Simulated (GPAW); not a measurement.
## Near-edge structure at the Li K edge of LiAl3 (Pm-3m)

What does one-electron theory with a core hole give for the Li K edge of LiAl3 (Pm-3m)?

Program: GPAW 26.7.0. Level of theory: X-ray absorption from dipole matrix elements to empty bands, plane-wave PAW LDA. Results are calculated unless marked as measured.

### Step 1. Set-up

It takes space group Pm-3m (No. 221, cubic). Conventional cell: a = 3.996 Å, b = 3.996 Å, c = 3.996 Å, α = 90.00°, β = 90.00°, γ = 90.00°. Nearest to Al lie 4 Li at 2.83 Å and 8 Al at 2.83 Å. Nearest to Li lie 12 Al at 2.83 Å. Farther neighbours are not listed.

As a file:

```cif
data_structure
_symmetry_space_group_name_H-M 'Pm-3m'
_symmetry_Int_Tables_number 221
_cell_length_a 3.9958
_cell_length_b 3.9958
_cell_length_c 3.9958
_cell_angle_alpha 90.000
_cell_angle_beta 90.000
_cell_angle_gamma 90.000
_cell_volume 63.80
loop_
_atom_site_label
_atom_site_type_symbol
_atom_site_symmetry_multiplicity
_atom_site_Wyckoff_symbol
_atom_site_fract_x
_atom_site_fract_y
_atom_site_fract_z
_atom_site_occupancy
Al1 Al 3 c 0.00000 0.50000 0.50000 1
Li1 Li 1 a 0.00000 0.00000 0.00000 1
```

### Step 2. Ground state of the crystal

The ground state comes first: it tells whether the system has a gap, which decides how the excited electron is treated.

Input file scf.py:

```python
import numpy as np
from ase import Atoms
from ase.parallel import parprint, paropen
from gpaw import GPAW, PW, FermiDirac, Mixer, MixerDif, setup_paths
from gpaw.test import gen
setup_paths.insert(0, '.')
gen('Li', name='nch1s', xcname='LDA', corehole=(1, 0, 0), write_xml=True)
from gpaw.mpi import world
world.barrier()

atoms = Atoms('Al3Li',
    cell=[[3.995837, 0, 0],
     [0, 3.995837, 0],
     [0, 0, 3.995837]],
    scaled_positions=[[0, 0.5, 0.5],
     [0.5, 0, 0.5],
     [0.5, 0.5, 0],
     [0, 0, 0]],
    pbc=True)
atoms.calc = calc = GPAW(legacy_gpaw=True, mode=PW(500), xc='LDA', setups={3: 'nch1s'},
    kpts={'size': (6, 6, 6), 'gamma': True}, occupations=FermiDirac(0.05),
    charge=0, mixer=Mixer(0.1, 5, 50), maxiter=150,
    convergence={'density': 0.0001}, txt='scf.txt')
energy = atoms.get_potential_energy() + calc.get_reference_energy()
ef = calc.get_fermi_level()
out = dict(energy=energy, fermi=ef, forces=atoms.get_forces().tolist())
parprint(f'all-electron energy {energy:.4f} eV, Fermi level {ef:.4f} eV')
ev = np.array([[calc.get_eigenvalues(k, s) for k in range(len(calc.get_ibz_k_points()))] for s in range(calc.get_number_of_spins())])
out['homo'], out['lumo'], out['counts'] = ev[ev < ef].max(), ev[ev > ef].min(), sorted(set((ev < ef).sum((0, 2)).tolist()))
out['filled'] = (ev[:, 0] < ef).sum(1).tolist()
import json
with paropen('out.json', 'w') as f:
    json.dump(out, f)
```

Started as:

```
OMP_NUM_THREADS=1 mpirun -n 4 gpaw python scf.py
```

Numbers of over 12 decimals in the logs are rounded to 6 here.

The program printed:

```text
Input parameters:
  convergence: {density: 0.0001}
  kpts: {gamma: True,
         size: (6, 6, 6)}
  maxiter: 150
  mixer: {backend: pulay,
          beta: 0.1,
          method: separate,
          nmaxold: 5,
          weight: 50}
  mode: {ecut: 500.0,
         name: pw}
  occupations: {fixmagmom: False,
                name: fermi-dirac,
                width: 0.05}
  setups: {3: nch1s}

Initialize ...

[... PAW data sets ...]

Reference energy: -19934.872727  # eV

Spin-paired calculation

[... convergence settings ...]
Symmetries present (total): 48
  [... symmetry matrices ...]

216 k-points: 6 x 6 x 6 Monkhorst-Pack grid + [1/12,1/12,1/12]
20 k-points in the irreducible part of the Brillouin zone
       k-points in crystal coordinates                weights
   0:     0.00000000    0.00000000    0.00000000          1/216
   1:     0.16666667    0.00000000    0.00000000          6/216
   2:     0.16666667    0.16666667    0.00000000         12/216
   3:     0.16666667    0.16666667    0.16666667          8/216
   4:     0.33333333    0.00000000    0.00000000          6/216
   5:     0.33333333    0.16666667    0.00000000         24/216
   6:     0.33333333    0.16666667    0.16666667         24/216
   7:     0.33333333    0.33333333    0.00000000         12/216
   8:     0.33333333    0.33333333    0.16666667         24/216
   9:     0.33333333    0.33333333    0.33333333          8/216
          ...
  19:     0.50000000    0.50000000    0.50000000          1/216

Wave functions: Plane wave expansion
  Cutoff energy: 500.000 eV
  Number of coefficients (min, max): 1612, 1647
  Pulay-stress correction: 0.000000 eV/Ang^3 (de/decut=0.000000)
  Using FFTW library
  Wavefunction extrapolation:
    Improved wavefunction reuse through dual PAW basis

Occupation numbers: Fermi-Dirac:
  width: 0.0500  # eV

Eigensolver
   Davidson(niter=2)

Densities:
  Coarse grid: 21*21*21 grid
  Fine grid: 42*42*42 grid
  Total Charge: 0.000000

Density mixing:
  Method: separate
  Backend: pulay
  Linear mixing parameter: 0.1
  old densities: 5
  Width of damping distribution: 1.1
  Damping of long wavelength oscillations: 50

[... Hamiltonian set-up ...]
Number of atoms: 4
Number of atomic orbitals: 16
Number of bands in calculation: 10
Number of valence electrons: 10
Bands to converge: occupied

... initialized

Initializing position-dependent things.

Density initialized from atomic densities
Creating initial wave functions:
  10 bands from LCAO basis set

Positions:
   0 Al     0.000000    1.997918    1.997918    ( 0.0000,  0.0000,  0.0000)
   1 Al     1.997918    0.000000    1.997918    ( 0.0000,  0.0000,  0.0000)
   2 Al     1.997918    1.997918    0.000000    ( 0.0000,  0.0000,  0.0000)
   3 Li     0.000000    0.000000    0.000000    ( 0.0000,  0.0000,  0.0000)

Unit cell:
           periodic     x           y           z      points  spacing
  1. axis:    yes    3.995837    0.000000    0.000000    21     0.1903
  2. axis:    yes    0.000000    3.995837    0.000000    21     0.1903
  3. axis:    yes    0.000000    0.000000    3.995837    21     0.1903

  Lengths:   3.995837   3.995837   3.995837
  Angles:   90.000000  90.000000  90.000000

Effective grid spacing dv^(1/3) = 0.1903

iter:   1   -14.947818
iter:   2   -14.942068   -1.87  -0.94
iter:   3   -14.921837   -2.19  -0.98
iter:   4   -14.908651   -3.57  -1.62
iter:   5   -14.907510   -3.74  -1.69
iter:   6   -14.907948c  -4.52  -2.27
iter:   7   -14.907597c  -4.92  -2.33
iter:   8   -14.907594c  -5.67  -2.93
iter:   9   -14.907589c  -7.02  -3.68
iter:  10   -14.907594c  -7.03  -3.50
iter:  11   -14.907594c  -8.67c -5.37c

Converged after 11 iterations.

Dipole moment: (-0.000000, -0.000000, -0.000000) |e|*Ang

Energy contributions relative to reference atoms: (reference = -19934.872727)

Kinetic:        +17.657051
Potential:      -11.423895
External:        +0.000000
XC:             -21.120549
Entropy (-ST):   -0.029289
Local:           -0.005556
SIC:             +0.000000
--------------------------
Free energy:    -14.922238
Extrapolated:   -14.907594

Showing only first 2 kpts
 Kpt  Band  Eigenvalues  Occupancy
  0     3      3.64542    2.00000
  0     4      4.89091    2.00000
  0     5      4.89091    2.00000
  0     6      6.97834    0.00000

  1     3      3.87787    2.00000
  1     4      5.14199    1.99970
  1     5      6.18221    0.00001
  1     6      8.12824    0.00000

Fermi level: 5.58285

No gap
No difference between direct/indirect transitions

Forces in eV/Ang:
  0 Al   -0.00000    0.00000    0.00000
  1 Al   -0.00000   -0.00000   -0.00000
  2 Al   -0.00000   -0.00000   -0.00000
  3 Li    0.00000    0.00000    0.00000
Scalar-relativistic atomic LDA calculation for Li (Lithium, Z=3)
Core hole in 1s state (1s occupation: 2.0)
300 radial gridpoints.
|------------------------------------------------|
|------------------------------------------------|
[... the atom generator's iteration count ...]

Energy contributions:
-------------------------
Kinetic:       +7.239206
XC:            -1.652020
Potential:    -12.922674
-------------------------
Total:         -7.335488

state      eigenvalue         ekin         rmax
-----------------------------------------------
1s^2.0 :    -1.878344     3.502985        0.365
2s^1.0 :    -0.105610     0.233235        3.124
2p^0.0 :    -0.041382     0.137004        3.898
-----------------------------------------------
(units: Bohr and Hartree)

Generating PAW setup
Kinetic energy of the core from tauc = 7.006868
Cutoffs:
rc(s)=2.000
rc(p)=2.000
rc(d)=2.000
rc(vbar)=1.800
rc(comp)=2.000
rc(nct)=2.000

Kinetic energy of the core states: 7.005971
Charge: 0.0
Core electrons: 2.0
Valence electrons: 1.0
Pseudo-core charge: 0.168869
Shape function alpha=2.500
Pseudo-electron charge 1.164086
state    eigenvalue         norm
--------------------------------
2s(1) :    -0.105610     0.995217
*s    :     0.894390
2p(0) :    -0.041382     0.995581
*p    :     0.958618
*d    :     0.000000
--------------------------------

Diagonalizing with gridspacing h=0.050

state   all-electron     PAW
-------------------------------
2s:      -0.105610    -0.105589
2p:      -0.041382    -0.041286
*d:                    0.026692
*f:                    0.061621
-------------------------------
all-electron energy -19949.7803 eV, Fermi level 5.5829 eV
```

It took 3.3 s on 4 MPI ranks of Arm Neoverse V2, shared host; peak memory 0.17 GiB; 13 s of CPU time.

The mesh shows no gap, so the system is treated as a metal and the core electron is put at the Fermi level (neutral cell).

### Step 3. Spectrum without a core hole, Li atom 4

Without a hole the spectrum is the empty density of states of the right symmetry on the absorber, weighted by matrix elements. It needs only the small cell and serves as the baseline. The data set with a hole of occupation 0 only carries the core orbital.

The absorber has 12 Al at 2.83 Å (cuboctahedral, site symmetry m-3m).

Input file xas.py:

```python
import numpy as np
from ase import Atoms
from ase.parallel import parprint, paropen
from gpaw import GPAW, PW, FermiDirac, Mixer, MixerDif, setup_paths
from gpaw.test import gen
setup_paths.insert(0, '.')
gen('Li', name='nch1s', xcname='LDA', corehole=(1, 0, 0), write_xml=True)
from gpaw.mpi import world
world.barrier()

atoms = Atoms('Al3Li',
    cell=[[3.995837, 0, 0],
     [0, 3.995837, 0],
     [0, 0, 3.995837]],
    scaled_positions=[[0, 0.5, 0.5],
     [0.5, 0, 0.5],
     [0.5, 0.5, 0],
     [0, 0, 0]],
    pbc=True)
atoms.calc = calc = GPAW(legacy_gpaw=True, mode=PW(500), xc='LDA', setups={3: 'nch1s'},
    kpts={'size': (9, 9, 9), 'gamma': True}, occupations=FermiDirac(0.1),
    charge=0, mixer=Mixer(0.1, 5, 50), maxiter=150,
    convergence={'density': 0.0001}, txt='scf.txt')
energy = atoms.get_potential_energy() + calc.get_reference_energy()
ef = calc.get_fermi_level()
out = dict(energy=energy, fermi=ef, forces=atoms.get_forces().tolist())
parprint(f'all-electron energy {energy:.4f} eV, Fermi level {ef:.4f} eV')
ev = np.array([[calc.get_eigenvalues(k, s) for k in range(len(calc.get_ibz_k_points()))] for s in range(calc.get_number_of_spins())])
out['homo'], out['lumo'], out['counts'] = ev[ev < ef].max(), ev[ev > ef].min(), sorted(set((ev < ef).sum((0, 2)).tolist()))
out['filled'] = (ev[:, 0] < ef).sum(1).tolist()

from ase.units import Ha
from gpaw.xas import dipole_matrix_elements
nb = int(calc.get_number_of_electrons() / 2) + 41
top, nb = nb, nb + 8 + nb // 12
nscf = calc.fixed_density(kpts={'size': (8, 8, 8), 'gamma': True}, nbands=nb,
    convergence={'bands': top, 'eigenstates': 1e-5}, maxiter=60, txt='nscf.txt')
cell = atoms.cell.array
ops = [cell.T @ U.T @ np.linalg.inv(cell.T) for U in nscf.wfs.kd.symmetry.op_scc]
E = np.arange(-25, 34, 0.1)
fwhm = np.interp(E, [4, 25], [0.9, 3.5])
Y, X, zero, highest = 0, 0, 1e9, 1e9
for spin in range(nscf.get_number_of_spins()):
    wfs = nscf.wfs
    A = dipole_matrix_elements(wfs.setups[3])
    eps = np.zeros((wfs.kd.nibzkpts, nb))
    d = np.zeros((3, A.shape[1], wfs.kd.nibzkpts, nb), complex)
    for kpt in wfs.kpt_u:
        if kpt.s == spin and 3 in kpt.P_ani:
            eps[kpt.k] = kpt.eps_n * Ha
            d[:, :, kpt.k] = (kpt.weight * wfs.nspins / 2) ** 0.5 * np.inner(A, kpt.P_ani[3])
    world.sum(eps)
    world.sum(d)
    T = np.einsum('amkn,bmkn->abkn', d, d.conj()).real
    T = sum(np.einsum('ai,ijkn,bj->abkn', R, T, R) for R in ops) / len(ops)
    empty = eps > ef
    zero, highest = min(zero, eps[empty].min()), min(highest, eps[:, top - 1].min())
    lines = [(eps, T, empty)] if spin == 0 else lines + [(eps, T, empty)]
for eps, T, empty in lines:
    f = np.einsum('aakn->akn', T).reshape(3, -1)
    x = eps.ravel() - zero
    w = np.interp(x, E, fwhm) / 2.35482
    g = np.exp(-0.5 * ((E[:, None] - x) / w) ** 2) / (w * (2 * np.pi) ** 0.5)
    Y = Y + (f * empty.ravel()) @ g.T
    X = X + (f * ~empty.ravel()) @ g.T
out.update(E=E.round(2).tolist(), xas=Y.tolist(), xes=X.tolist(), zero=zero, valid=highest - zero, nk=len(eps), nb=nb)
for i in range(0, len(E), 10):
    parprint(f'{E[i]:7.2f}', *(f'{v:10.3e}' for v in Y[:, i]))
import json
with paropen('out.json', 'w') as f:
    json.dump(out, f)
```

Started as:

```
OMP_NUM_THREADS=1 mpirun -n 4 gpaw python xas.py
```

The program printed:

```text
Input parameters:
  convergence: {density: 0.0001}
  kpts: {gamma: True,
         size: (9, 9, 9)}
  maxiter: 150
  mixer: {backend: pulay,
          beta: 0.1,
          method: separate,
          nmaxold: 5,
          weight: 50}
  mode: {ecut: 500.0,
         name: pw}
  occupations: {fixmagmom: False,
                name: fermi-dirac,
                width: 0.1}
  setups: {3: nch1s}

Initialize ...

[...]
*p    :     0.958618
*d    :     0.000000
--------------------------------

Diagonalizing with gridspacing h=0.050

state   all-electron     PAW
-------------------------------
2s:      -0.105610    -0.105589
2p:      -0.041382    -0.041286
*d:                    0.026692
*f:                    0.061621
-------------------------------
all-electron energy -19949.8930 eV, Fermi level 5.5471 eV
[...]
32.00  1.531e-03  1.531e-03  1.531e-03
  33.00  2.029e-03  2.029e-03  2.029e-03
[key lines of the parts left out:]
Converged after 11 iterations.
Dipole moment: (-0.000000, -0.000000, -0.000000) |e|*Ang
Free energy:    -15.040306
Fermi level: 5.54708
```

Elapsed: 12 s, on 4 MPI ranks; peak memory 0.21 GiB; 50 s of CPU time.

The Li K spectrum, Li atom 4, no core hole (energy from the lowest empty level; intensity scaled to a mean of 1 over the first 20 eV):

| E (eV) | intensity |
| --- | --- |
| -2.0 | 0.00 |
| -1.4 | 0.00 |
| -0.8 | 0.01 |
| -0.2 | 0.13 |
| 0.4 | 0.29 |
| 1.0 | 0.35 |
| 1.6 | 0.48 |
| 2.2 | 0.50 |
| 2.8 | 0.54 |
| 3.4 | 0.62 |
| 4.0 | 0.67 |
| 4.6 | 0.64 |
| 5.2 | 0.68 |
| 5.8 | 0.62 |
| 6.4 | 0.73 |
| 7.0 | 0.99 |
| 7.6 | 1.08 |
| 8.2 | 1.03 |
| 8.8 | 1.05 |
| 9.4 | 1.21 |
| 10.0 | 1.29 |
| 10.6 | 1.17 |
| 11.2 | 1.01 |
| 11.8 | 0.95 |
| 12.4 | 1.04 |
| 13.0 | 1.16 |
| 13.6 | 1.21 |
| 14.2 | 1.22 |
| 14.8 | 1.26 |
| 15.4 | 1.35 |
| 16.0 | 1.45 |
| 16.6 | 1.53 |
| 17.2 | 1.55 |
| 17.8 | 1.51 |
| 18.4 | 1.42 |
| 19.0 | 1.31 |
| 19.6 | 1.16 |
| 20.2 | 0.99 |
| 20.8 | 0.81 |
| 21.4 | 0.66 |
| 22.0 | 0.56 |
| 22.6 | 0.49 |
| 23.2 | 0.45 |
| 23.8 | 0.42 |
| 24.4 | 0.40 |
| 25.0 | 0.39 |
| 25.6 | 0.37 |
| 26.2 | 0.35 |
| 26.8 | 0.33 |
| 27.4 | 0.31 |
| 28.0 | 0.29 |
| 28.6 | 0.27 |
| 29.2 | 0.26 |
| 29.8 | 0.25 |
| 30.4 | 0.26 |

Main maxima below 24 eV (height): 5.2 eV (0.68), 7.6 eV (1.08), 9.9 eV (1.29) and 17.1 eV (1.55). A K edge sees empty p states on the absorber.

The same matrix elements for filled bands give the Li K emission of Li atom 4 (ground-state approximation; energy from the lowest empty level, largest value 1):

```csv
E (eV),emission
-24.00,0.00
-23.25,0.00
-22.50,0.00
-21.75,0.00
-21.00,0.00
-20.25,0.00
-19.50,0.00
-18.75,0.00
-18.00,0.00
-17.25,0.00
-16.50,0.00
-15.75,0.00
-15.00,0.00
-14.25,0.00
-13.50,0.00
-12.75,0.00
-12.00,0.00
-11.25,0.00
-10.50,0.00
-9.75,0.02
-9.00,0.10
-8.25,0.21
-7.50,0.19
-6.75,0.19
-6.00,0.45
-5.25,0.53
-4.50,0.50
-3.75,0.51
-3.00,0.86
-2.25,0.95
-1.50,0.88
-0.75,0.69
0.00,0.20
0.75,0.01
1.50,0.00
2.25,0.00
3.00,0.00
```

Emission maxima: -4.8 eV (0.55) and -2.0 eV (1.00).

### Step 4. Reference energy of the supercell

The photon energy needs a difference of total energies, so the cell and mesh of the coming hole run are first run without a hole.

Edit scf.py of step 2 so:

```diff
@@ -10,13 +10,25 @@
 
-atoms = Atoms('Al3Li',
-    cell=[[3.995837, 0, 0],
-     [0, 3.995837, 0],
-     [0, 0, 3.995837]],
-    scaled_positions=[[0, 0.5, 0.5],
+atoms = Atoms('Al12Li4',
+    cell=[[3.995837, 3.995837, 3.995837],
+     [-3.995837, 3.995837, -3.995837],
+     [-3.995837, -3.995837, 3.995837]],
+    scaled_positions=[[0.5, 0.25, 0.25],
+     [0.5, 0.75, 0.75],
+     [0, 0.25, 0.75],
+     [0, 0.75, 0.25],
+     [0.25, 0.75, 0],
+     [0.25, 0.25, 0.5],
+     [0.75, 0.75, 0.5],
+     [0.75, 0.25, 0],
+     [0.25, 0, 0.75],
+     [0.25, 0.5, 0.25],
+     [0.75, 0, 0.25],
+     [0.75, 0.5, 0.75],
+     [0, 0, 0],
+     [0, 0.5, 0.5],
      [0.5, 0, 0.5],
-     [0.5, 0.5, 0],
-     [0, 0, 0]],
+     [0.5, 0.5, 0]],
     pbc=True)
-atoms.calc = calc = GPAW(legacy_gpaw=True, mode=PW(500), xc='LDA', setups={3: 'nch1s'},
-    kpts={'size': (6, 6, 6), 'gamma': True}, occupations=FermiDirac(0.05),
+atoms.calc = calc = GPAW(legacy_gpaw=True, mode=PW(500), xc='LDA', setups={12: 'nch1s'},
+    kpts={'size': (5, 5, 5), 'gamma': True}, occupations=FermiDirac(0.1),
     charge=0, mixer=Mixer(0.1, 5, 50), maxiter=150,
```

Started as:

```
OMP_NUM_THREADS=1 mpirun -n 4 gpaw python scf.py
```

The program printed:

```text
Input parameters:
  convergence: {density: 0.0001}
  kpts: {gamma: True,
         size: (5, 5, 5)}
  maxiter: 150
  mixer: {backend: pulay,
          beta: 0.1,
          method: separate,
          nmaxold: 5,
          weight: 50}
  mode: {ecut: 500.0,
         name: pw}
  occupations: {fixmagmom: False,
                name: fermi-dirac,
                width: 0.1}
  setups: {12: nch1s}

Initialize ...

[...]
--------------------------------
2s(1) :    -0.105610     0.995217
*s    :     0.894390
2p(0) :    -0.041382     0.995581
*p    :     0.958618
*d    :     0.000000
--------------------------------

Diagonalizing with gridspacing h=0.050

state   all-electron     PAW
-------------------------------
2s:      -0.105610    -0.105589
2p:      -0.041382    -0.041286
*d:                    0.026692
*f:                    0.061621
-------------------------------
all-electron energy -79799.3964 eV, Fermi level 5.6397 eV
[key lines of the parts left out:]
Converged after 13 iterations.
Dipole moment: (-0.000000, 0.000000, -0.000000) |e|*Ang
Free energy:    -60.010364
Fermi level: 5.63971
```

Elapsed: 12 s, on 4 MPI ranks; peak memory 0.25 GiB; 48 s of CPU time.

Reference energy: -79799.396 eV with the cores included.

[end of part 1 of 2]

[Banner, clock and machine lines of the logs are left out without a mark of their own.]

[Logs are printed without paths, hosts, clocks, repeated set-up lines and the standing remarks that a program may print on its own settings, such as how far it seeks lower states.]

[Hosts, paths, dates, database ids (printed as entryN), source tags and the programs' standing remarks are cut or masked in the printed files.]

[Lists of maxima count a maximum above −3 eV only where it reaches 4 % of the highest in the window and stands out from its surroundings by 2 % of it (1.5 % where it reaches 55 %); shoulders and weaker maxima are passed over, and of the rest the first, up to two pre-edge ones and the few strongest are named.]
